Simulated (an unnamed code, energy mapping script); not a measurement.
# CrPdO2: energy mapping under LDA+U (2.8 eV)

Aim: the exchange couplings of CrPdO2 from the energies of a few collinear orders, and the ordering temperature that they give.

Method: LDA with U = 2.8 eV on Cr d, ortho-atomic projectors, JTH files, D4 dispersion; plane waves, U on orthogonalised atomic orbitals unless named otherwise, collinear spin, no spin–orbit coupling, in the unnamed code.

**1. Set-up**

Symmetry: R-3m, No. 166, trigonal system. The conventional cell has a = 2.944 Å, b = 2.944 Å, c = 18.058 Å, α = 90.00°, β = 90.00°, γ = 120.00°. Cr has 6 O at 1.97 Å nearest. Nearest to Pd lie 2 O at 2.01 Å. O has 3 Cr at 1.97 Å and 1 Pd at 2.01 Å nearest. Farther neighbours and most contacts between anions are not listed.

The cell comes from a database of computed structures, and need not be the one that the compound takes in experiment.

The U corrects the self-interaction that lets semilocal functionals spread d and f electrons too far. Its value here is typed, not computed. Settings are also changed on purpose: JTH files, D4 dispersion.

**2. One set of occupation matrices for all orders**

A corrected shell can settle in several orbital fillings. One parallel run, with an occupation width a fifth wider than the orders use, therefore is to supply the occupation matrices. All orders start from them.

input.yaml

```yaml
crystal:
  lattice:
    - [1.47205629, 0.849892095, 6.01939764]
    - [-1.47205629, 0.849892095, 6.01939764]
    - [0.0, -1.699784191, 6.01939764]
  atoms:
    - { symbol: Cr, position: [0.5, 0.5, 0.5], spin: 3.0 }
    - { symbol: Pd, position: [0.0, 0.0, 0.0] }
    - { symbol: O, position: [0.88867409, 0.88867409, 0.88867409] }
    - { symbol: O, position: [0.11132591, 0.11132591, 0.11132591] }
magnetization:
  spin_polarized: true
kpoints:
  mp_grid: { grid: [14, 14, 14] }
hamiltonian:
  xc: lda
  hubbard:
    sites: [{ species: Cr, l: d, u_eff: 2.8 }]
    projectors: ortho-atomic
  pseudopotentials: { kind: paw, source: jth }
  dispersion: d4
scf:
  occupations: { method: fermi_dirac, width: 0.06 }
output:
  eigenvalues: true
```

The run is started by

```console
> dft run input.yaml --threads 4 --pin off --max-ram 8192MiB --backend cpu --events-out ev --progress --plain --runs-dir out
```

Numbers of over 12 decimals in the logs are rounded to 6 here.

What it wrote:

```text
Warning: <dir> the checks of this Cr dataset prove no rule for summing its radial tables, as where they were carried onto another mesh than they were made on, and Gregory's rule is taken, under which a leading mesh point left out moves its sums only by what lay on the interval it spanned. That does not make them correct, and they differ from Quantum ESPRESSO's on this file; a re-export a fraction of a mesh step off can move them. hamiltonian.pseudopotentials.radial_quadrature: simpson_from_first_knot sums it by `pw.x`'s rule; on a PAW file no value gives `pw.x`'s numbers. What more to know: hamiltonian.pseudopotentials.radial_quadrature, in the input reference
Warning: <dir> the checks of this Pd dataset prove no rule for summing its radial tables, as where they were carried onto another mesh than they were made on, and Gregory's rule is taken, under which a leading mesh point left out moves its sums only by what lay on the interval it spanned. That does not make them correct, and they differ from Quantum ESPRESSO's on this file; a re-export a fraction of a mesh step off can move them. hamiltonian.pseudopotentials.radial_quadrature: simpson_from_first_knot sums it by `pw.x`'s rule; on a PAW file no value gives `pw.x`'s numbers. What more to know: hamiltonian.pseudopotentials.radial_quadrature, in the input reference
Warning: <dir> the checks of this O dataset prove no rule for summing its radial tables, as where they were carried onto another mesh than they were made on, and Gregory's rule is taken, under which a leading mesh point left out moves its sums only by what lay on the interval it spanned. That does not make them correct, and they differ from Quantum ESPRESSO's on this file; a re-export a fraction of a mesh step off can move them. hamiltonian.pseudopotentials.radial_quadrature: simpson_from_first_knot sums it by `pw.x`'s rule; on a PAW file no value gives `pw.x`'s numbers. What more to know: hamiltonian.pseudopotentials.radial_quadrature, in the input reference
Warning: the engine holds no damping parameters fitted to this dispersion correction and functional, so the run takes those fitted to pbe (hamiltonian.dispersion, under Limitations)
basis.fft_grid_basis auto: the FFT boxes are laid along the combinations [[1, 0, -1], [0, 1, -1], [0, 0, 1]] of the cell's own vectors, 2.944, 2.944 and 6.255 Å long. The dense box has 40×40×90 points. Along the cell's own vectors, as sized, it would have 90×90×90, 5.06 times as many. Of the 12 symmetry operations that the crystal satisfies within crystal.symmetry.tolerance (time reversal apart; of a slab, those that [...]
Engine: dft, aarch64-unknown-linux-gnu
Pseudopotentials: kind: paw
[...]
SCF iter  16: F=—  HF=-11267.943910 eV  |F-HF|=—  |Δ(HF+E_count)|=   4.36e-7  Δρ=1.61e-5 (↑1.61e-5 ↓1.35e-5)  dr2=1.02e-7  dr2_m=4.11e-9  M=2.935 μB ∫|m|=3.127 μB  β_m=0.80  ethr=6.04e-9  ⟨swp⟩=2.1  Hψ=23130  notcnv=0  defer=755
SCF iter  17: F=-11267.943910 eV  HF=-11267.943910 eV  |F-HF|=2.62e-10  |Δ(HF+E_count)|=   2.15e-8  Δρ=6.10e-6 (↑6.10e-6 ↓2.62e-6)  dr2=1.03e-8  dr2_m=2.02e-9  M=2.935 μB ∫|m|=3.127 μB  ethr=2.27e-10  ⟨swp⟩=10.6  Hψ=56268  notcnv=0
WARN: dispersion: an atom stands within reach of a switch of its C6 between two reference coordination numbers of its element: through that C6 alone, e_disp changes by 0.025 eV or more while the distances to its neighbours run over a stretch of 0.05 Å that contains this geometry (sites counted from 0 in the run's list of atoms or, in a supercell that it derives, in that cell's: here a list of 4) — site 0 (Cr): coordination number 7.148 (about 6.55 to 7.75 with every neighbour 0.05 Å farther or nearer), switch near 7.346 between the references 5.099 (weight 1.00) and 9.593 (weight 0.00), e_disp changing by some 0.23 eV; [rest of the remark cut]
SCF 1 converged in 17 iterations: F = -11267.943910 eV  dr2 = 1.03e-8
[...]
SCF converged after 17 iterations
Magnetization: 2.9353 μB (23.4677 up, 20.5323 down)
Absolute magnetization: 3.1337 μB (∫|ρ↑−ρ↓|, with the PAW one-centre terms)
Spin contamination: 0.0918 ħ² per cell (⟨S²⟩ above its minimum at these occupations)
Per-site moments (μB) at R_I (Å): [(2.422313, 0.813365), (-0.00792851, 0.829267), (-0.028523, 0.813365), (-0.028523, 0.813365)]
Free energy (F): -11267.943910 eV
Harris-Foulkes:  -11267.943910 eV  (|F-HF|=2.62e-10)
Internal energy: -11267.937878 eV  (E = F + TS)
E sigma→0 (E₀):  -11267.940894 eV
Entropy (-TS):   -0.006032 eV (-1.508 meV/atom)
Fermi energy:    14.842112 eV
--- Per-component energies (eV) ---
  E_band       = -372.950746
  E_kinetic    = 1184.362510
  E_local      = -3445.064626  (includes V_loc(G=0)·N_el)
  E_nonlocal   = -407.928666
  E_hartree    = 1268.342958
  E_xc         = -764.277757
  E_vxc        = -978.640561  (∫ρ·V_xc dr)
  E_hubbard    = 1.665773  (on-site DFT+U / exact-exchange correction)
  E_vhub       = -3.010287  (the Hubbard potential's part of the band-sum identity)
  E_paw        = -4241.844282  (= ΣΔE_a)
  E_vpaw       = 740.646182  (= ΣTr[D̂ρ^β])
  E_aug_tail   = -0.000004  (compensation charges beyond the density's cutoff)
  E_ewald      = -4861.828773
  E_disp       = -1.365009  (pairwise vdW)
  E_smearing   = -0.006032  (= −TS)
  E_closure    = 0.000000  (closes the sum)
  Σ components = -11267.943910   (vs F -11267.943910, Δ=0.00e0)
--- Band table (eV; the first three rows and the last of 576) ---
  k-point 0 ↑: bands = [... 18 lower, 12.4214, 12.6733, 12.6733, 13.4086, 13.5552, 13.5552, 17.7105, 18.0147, ... 3 higher]
  k-point 1 ↑: bands = [... 18 lower, 12.6473, 12.7586, 12.7789, 13.4274, 13.5231, 13.6301, 17.7772, 17.8973, ... 3 higher]
  k-point 2 ↑: bands = [... 18 lower, 12.8166, 12.8624, 12.9346, 13.4075, 13.5732, 13.8271, 17.5316, 17.8972, ... 3 higher]
  k-point 287 ↓: bands = [... 18 lower, 12.5889, 14.2466, 14.2466, 17.4777, 17.4777, 18.2063, 18.9571, 19.5537, ... 3 higher]
Occupation matrices written to <dir>
```

Elapsed: 81 s, on 4 threads of Arm Neoverse V1, shared host; peak memory 3.3 GiB; 5 min of CPU time.

In the SCF lines HF is the Harris–Foulkes energy and dr2 the Hartree energy of the density residual, in eV; the loop may stop once dr2 is under the threshold and the program's other checks hold. Hψ counts applications of the Hamiltonian.

This step gave:

| Property | Result |
| --- | --- |
| final state | ferromagnetic |
| electrons in the corrected shells | 4.530 e |
| largest moment | 2.422 μB |

**3. Parallel start in cell A (8 atoms)**

Each cell gets its own parallel run on the same mesh, so that most of the mesh error cancels in the differences.

input.yaml

```yaml
crystal:
  lattice:
    - [-1.47205629, 2.549676286, 0.0]
    - [-4.41616887, -2.549676286, 0.0]
    - [1.47205629, 0.849892095, 6.01939764]
  atoms:
    - { symbol: Cr, position: [0.5, 0.0, 0.5], spin: 3.0 }
    - { symbol: Cr, position: [0.0, 0.5, 0.5], spin: 3.0 }
    - { symbol: Pd, position: [0.5, 0.5, 0.0] }
    - { symbol: Pd, position: [0.0, 0.0, 0.0] }
    - { symbol: O, position: [0.5, 0.38867409, 0.66602227] }
    - { symbol: O, position: [0.0, 0.88867409, 0.66602227] }
    - { symbol: O, position: [0.5, 0.61132591, 0.33397773] }
    - { symbol: O, position: [0.0, 0.11132591, 0.33397773] }
magnetization:
  spin_polarized: true
kpoints:
  mp_grid: { grid: [12, 8, 6] }
hamiltonian:
  xc: lda
  hubbard:
    sites:
      - { species: Cr, l: d, u_eff: 2.8 }
      - { site: 0, l: d, u_eff: 2.8, starting_ns: [{ spin: up, occupation_matrix: cr1_major }, { spin: down, occupation_matrix: cr1_minor }] }
      - { site: 1, l: d, u_eff: 2.8, starting_ns: [{ spin: up, occupation_matrix: cr1_major }, { spin: down, occupation_matrix: cr1_minor }] }
    projectors: ortho-atomic
    occupation_matrices:
      cr1_major:
        matrix:
          - [0.982, 0.0, 0.0, 0.0, 0.0]
          - [0.0, 0.595, 0.0, 0.0, -0.28]
          - [0.0, 0.0, 0.595, -0.28, 0.0]
          - [0.0, 0.0, -0.28, 0.77, 0.0]
          - [0.0, -0.28, 0.0, 0.0, 0.77]
      cr1_minor:
        matrix:
          - [0.085, 0.0, 0.0, 0.0, 0.0]
          - [0.0, 0.201, 0.0, 0.0, 0.08]
          - [0.0, 0.0, 0.201, 0.08, 0.0]
          - [0.0, 0.0, 0.08, 0.166, 0.0]
          - [0.0, 0.08, 0.0, 0.0, 0.166]
  pseudopotentials: { kind: paw, source: jth }
  dispersion: d4
scf:
  occupations: { method: fermi_dirac, width: 0.05 }
output:
  eigenvalues: true
```

What it wrote:

```text
[...]
Crystal: 8 atoms, lattice volume = 90.370 Å³
Basis set: ecut = 1380 eV, 10483 PW (Γ)
Bands: 57, of which v1, the nominal top of the filled ones, is band 44 counted from 1 (43 counted from 0)
Symmetry: 8 space group operations
[...]
k-points: 182 of 576
[...]
Starting moments: Σ|m| = 6 μB on 2 of 8 sites
[...]
SCF iter   1: F=—  HF=-22537.444402 eV  |F-HF|=—  |Δ(HF+E_count)|=         —  Δρ=7.32e-2 (↑7.32e-2 ↓3.71e-2)  dr2=1.21e1  dr2_m=1.10e0  M=4.980 μB ∫|m|=5.540 μB  β_m=0.30  ethr=3.10e-3  ⟨swp⟩=10.6  Hψ=123158  notcnv=0  defer=202
[...]
SCF iter  15: F=-22535.878380 eV  HF=-22535.878380 eV  |F-HF|=3.28e-9  |Δ(HF+E_count)|=   8.51e-9  Δρ=1.89e-6 (↑1.89e-6 ↓1.58e-6)  dr2=5.89e-9  dr2_m=1.07e-10  M=5.846 μB ∫|m|=6.266 μB  ethr=6.77e-11  ⟨swp⟩=1.9  Hψ=59669  notcnv=0
[...]
SCF 1 converged in 15 iterations: F = -22535.878380 eV  dr2 = 5.89e-9
[...]
SCF converged after 15 iterations
an eigenvalue changed by more than its tolerance at an iteration that met the thresholds in force, so the SCF went on 1 time: the last check found none over its tolerance
Magnetization: 5.8464 μB (46.9232 up, 41.0768 down)
Absolute magnetization: 6.2786 μB (∫|ρ↑−ρ↓|, with the PAW one-centre terms)
[...]
Per-site moments (μB) at R_I (Å): [(2.422386, 0.813365), (2.422386, 0.813365), (-0.014631, 0.829267), (-0.014631, 0.829267), (-0.029091, 0.813365), (-0.029091, 0.813365), (-0.029091, 0.813365), (-0.029091, 0.813365)]
Free energy (F): -22535.878380 eV
[...]
Internal energy: -22535.868069 eV  (E = F + TS)
E sigma→0 (E₀):  -22535.873224 eV
Entropy (-TS):   -0.010311 eV (-1.289 meV/atom)
Fermi energy:    14.833353 eV
[...]
--- Specified on-site occupations, and those of the state reported ---
  electrons in the specified blocks: 9.0620 specified, 9.0598 found
  site 1 (l=d) ↓: largest change of an orbital's occupation 0.0006; electrons 0.8190 specified, 0.8174 found; spectral distance 0.0011
[...]
site 1 (l=d) ↑: largest change of an orbital's occupation 0.0006; electrons 3.7120 specified, 3.7125 found; spectral distance 0.0007
[...]
--- Band table (eV; the first three rows and the last of 364) ---
  k-point 0 ↑: bands = [... 40 lower, 13.1784, 13.3670, 13.4094, 13.5562, 13.5600, 13.7794, 14.4591, 15.5026, ... 9 higher]
  k-point 1 ↑: bands = [... 40 lower, 13.2092, 13.4560, 13.6484, 13.7570, 13.7606, 13.7646, 14.4591, 15.5232, ... 9 higher]
  k-point 2 ↑: bands = [... 40 lower, 13.2290, 13.6595, 13.7354, 13.9316, 14.0974, 14.1008, 14.4591, 15.5735, ... 9 higher]
  k-point 181 ↓: bands = [... 40 lower, 15.1941, 15.1941, 17.4346, 17.4346, 18.2820, 18.2820, 18.4815, 18.4815, ... 9 higher]
Occupation matrices written to <dir>
```

Wall time 4.3 min (4 threads); peak memory 7 GiB.

Spin moment in the sphere by atom:

| atom | spin moment in the sphere (μB) |
| --- | --- |
| Cr1 | 2.42 |
| Cr2 | 2.42 |
| Pd3 | -0.01 |
| Pd4 | -0.01 |
| O5 | -0.03 |
| O6 | -0.03 |
| O7 | -0.03 |
| O8 | -0.03 |

The run ends ferromagnetic.

**4. Compensated +− start in cell A (8 atoms)**

This order reverses 4 of the 6 neighbours at 2.94 Å, counted for an average magnetic atom.

input.yaml, as its differences from that of step 3:

```diff
@@ -7,3 +7,3 @@
     - { symbol: Cr, position: [0.5, 0.0, 0.5], spin: 3.0 }
-    - { symbol: Cr, position: [0.0, 0.5, 0.5], spin: 3.0 }
+    - { symbol: Cr, position: [0.0, 0.5, 0.5], spin: -3.0 }
     - { symbol: Pd, position: [0.5, 0.5, 0.0] }
@@ -24,3 +24,3 @@
       - { site: 0, l: d, u_eff: 2.8, starting_ns: [{ spin: up, occupation_matrix: cr1_major }, { spin: down, occupation_matrix: cr1_minor }] }
-      - { site: 1, l: d, u_eff: 2.8, starting_ns: [{ spin: up, occupation_matrix: cr1_major }, { spin: down, occupation_matrix: cr1_minor }] }
+      - { site: 1, l: d, u_eff: 2.8, starting_ns: [{ spin: up, occupation_matrix: cr1_minor }, { spin: down, occupation_matrix: cr1_major }] }
     projectors: ortho-atomic
```

What it wrote:

```text
[...]
Crystal: 8 atoms, lattice volume = 90.370 Å³
Basis set: ecut = 1380 eV, 10483 PW (Γ)
Bands: 57, of which v1, the nominal top of the filled ones, is band 44 counted from 1 (43 counted from 0)
Symmetry: 4 space group operations
[...]
k-points: 182 of 576
[...]
Starting moments: Σ|m| = 6 μB on 2 of 8 sites
Starting magnetic order: antiferromagnet; a translation exchanges its spin sublattices: spin-degenerate at every k-point
[...]
SCF iter   1: F=—  HF=-22537.486639 eV  |F-HF|=—  |Δ(HF+E_count)|=         —  Δρ=5.80e-2 (↑5.80e-2 ↓5.80e-2)  dr2=1.14e1  dr2_m=1.12e0  M=0.000 μB ∫|m|=5.411 μB  β_m=0.30  ethr=3.10e-3  ⟨swp⟩=6.8  Hψ=54914  notcnv=0  defer=532
[...]
SCF iter  14: F=-22535.878981 eV  HF=-22535.878981 eV  |F-HF|=2.34e-8  |Δ(HF+E_count)|=   1.71e-7  Δρ=5.01e-6 (↑5.01e-6 ↓5.01e-6)  dr2=4.10e-8  dr2_m=7.53e-10  M=0.000 μB ∫|m|=6.139 μB  ethr=1.14e-10  ⟨swp⟩=13.0  Hψ=49764  notcnv=0
[...]
SCF 1 converged in 14 iterations: F = -22535.878981 eV  dr2 = 4.10e-8
[...]
SCF converged after 14 iterations
Magnetization: 0.0000 μB (44.0000 up, 44.0000 down)
Absolute magnetization: 6.1787 μB (∫|ρ↑−ρ↓|, with the PAW one-centre terms)
[...]
Per-site moments (μB) at R_I (Å): [(2.380690, 0.813365), (-2.380690, 0.813365), (-0.00761396, 0.829267), (0.00761396, 0.829267), (0.00761621, 0.813365), (-0.00761621, 0.813365), (0.00761621, 0.813365), (-0.00761621, 0.813365)]
Free energy (F): -22535.878981 eV
[...]
Internal energy: -22535.865712 eV  (E = F + TS)
E sigma→0 (E₀):  -22535.872346 eV
Entropy (-TS):   -0.013269 eV (-1.659 meV/atom)
Fermi energy:    14.877729 eV
[...]
--- Specified on-site occupations, and those of the state reported ---
  electrons in the specified blocks: 9.0620 specified, 9.0550 found
[...]
--- Band table (eV; the first three rows and the last of 364) ---
  k-point 0 ↑: bands = [... 40 lower, 13.4023, 13.7086, 13.7375, 14.4855, 15.3478, 17.0967, 17.3448, 17.5570, ... 9 higher]
  k-point 1 ↑: bands = [... 40 lower, 13.5283, 13.8408, 13.8627, 14.4855, 15.4074, 17.2188, 17.3181, 17.5292, ... 9 higher]
  k-point 2 ↑: bands = [... 40 lower, 13.7095, 14.1266, 14.1313, 14.4854, 15.5468, 17.2223, 17.2571, 17.4553, ... 9 higher]
  k-point 181 ↓: bands = [... 40 lower, 13.5824, 14.4839, 14.4846, 15.5173, 15.5556, 17.1639, 17.4866, 18.2398, ... 9 higher]
Occupation matrices written to <dir>
```

It took 1.9 min on 4 threads; peak memory 6.5 GiB.

Spin moment in the sphere by atom:

| atom | spin moment in the sphere (μB) |
| --- | --- |
| Cr1 | 2.38 |
| Cr2 | -2.38 |
| Pd3 | -0.01 |
| Pd4 | 0.01 |
| O5 | 0.01 |
| O6 | -0.01 |
| O7 | 0.01 |
| O8 | -0.01 |

The run ends antiferromagnetic, 0.44 meV a magnetic atom above the parallel order of its cell (energies taken at zero occupation width, not the printed F).

**5. Order 3: parallel, cell B of 12 atoms**

A new cell needs its own zero of energy.

input.yaml

```yaml
crystal:
  lattice:
    - [1.47205629, -2.549676286, 0.0]
    - [-1.47205629, -0.849892095, -6.01939764]
    - [5.88822516, 5.099352572, 0.0]
  atoms:
    - { symbol: Cr, position: [0.833333333, 0.5, 0.666666667], spin: 3.0 }
    - { symbol: Cr, position: [0.5, 0.5, 0.0], spin: 3.0 }
    - { symbol: Cr, position: [0.166666667, 0.5, 0.333333333], spin: 3.0 }
    - { symbol: Pd, position: [0.0, 0.0, 0.0] }
    - { symbol: Pd, position: [0.666666667, 0.0, 0.333333333] }
    - { symbol: Pd, position: [0.333333333, 0.0, 0.666666667] }
    - { symbol: O, position: [0.703775303, 0.33397773, 0.407550607] }
    - { symbol: O, position: [0.37044197, 0.33397773, 0.74088394] }
    - { symbol: O, position: [0.037108637, 0.33397773, 0.074217273] }
    - { symbol: O, position: [0.962891363, 0.66602227, 0.925782727] }
    - { symbol: O, position: [0.62955803, 0.66602227, 0.25911606] }
    - { symbol: O, position: [0.296224697, 0.66602227, 0.592449393] }
magnetization:
  spin_polarized: true
kpoints:
  mp_grid: { grid: [12, 6, 12] }
hamiltonian:
  xc: lda
  hubbard:
    sites:
      - { species: Cr, l: d, u_eff: 2.8 }
      - { site: 0, l: d, u_eff: 2.8, starting_ns: [{ spin: up, occupation_matrix: cr1_major }, { spin: down, occupation_matrix: cr1_minor }] }
      - { site: 1, l: d, u_eff: 2.8, starting_ns: [{ spin: up, occupation_matrix: cr1_major }, { spin: down, occupation_matrix: cr1_minor }] }
      - { site: 2, l: d, u_eff: 2.8, starting_ns: [{ spin: up, occupation_matrix: cr1_major }, { spin: down, occupation_matrix: cr1_minor }] }
    projectors: ortho-atomic
    occupation_matrices:
      cr1_major:
        matrix:
          - [0.982, 0.0, 0.0, 0.0, 0.0]
          - [0.0, 0.595, 0.0, 0.0, -0.28]
          - [0.0, 0.0, 0.595, -0.28, 0.0]
          - [0.0, 0.0, -0.28, 0.77, 0.0]
          - [0.0, -0.28, 0.0, 0.0, 0.77]
      cr1_minor:
        matrix:
          - [0.085, 0.0, 0.0, 0.0, 0.0]
          - [0.0, 0.201, 0.0, 0.0, 0.08]
          - [0.0, 0.0, 0.201, 0.08, 0.0]
          - [0.0, 0.0, 0.08, 0.166, 0.0]
          - [0.0, 0.08, 0.0, 0.0, 0.166]
  pseudopotentials: { kind: paw, source: jth }
  dispersion: d4
scf:
  occupations: { method: fermi_dirac, width: 0.05 }
output:
  eigenvalues: true
```

What it wrote:

```text
[...]
with nothing else changed it takes a maximum of at least 15.16 GiB, with nothing to spare, and 16.67 GiB leaves up to a tenth: --max-ram 16.67GiB where that set the maximum, else more of the term that did, and with no share typed, where 16.67 GiB is over 0.88 of the host's memory or its container's limit, a share of 0.88 or more that holds the maximum too (--max-ram-frac F), where one does; The budget is ten eleventh [...]
```

It took 19 s on 4 threads; peak memory 5.4 GiB.

The program refused the input before any cycle.

The program's message: “Error: memory limit exceeded: the `cold-start seed` phase needs 15.15 GiB against the run's memory maximum of 8.00 GiB; largest carriers: wavefunctions 9.67 GiB, hubbard atomic tables 4.78 GiB, unmode …”

(Continued in part 2 of 2.)

[Logs and program files are shortened in this print: banners, set-up blocks, solver, clock and traceback lines can be left out without a mark of their own.]

[Logs are printed without paths, hosts, clocks, repeated set-up lines and the standing remarks that a program may print on its own settings, such as how far it seeks lower states.]

[Hosts, paths, dates, database ids (printed as entryN), source tags and the programs' standing remarks are cut or masked in the printed files.]

[Where a cell is said to come from a database of computed structures, the database is the Materials Project.]
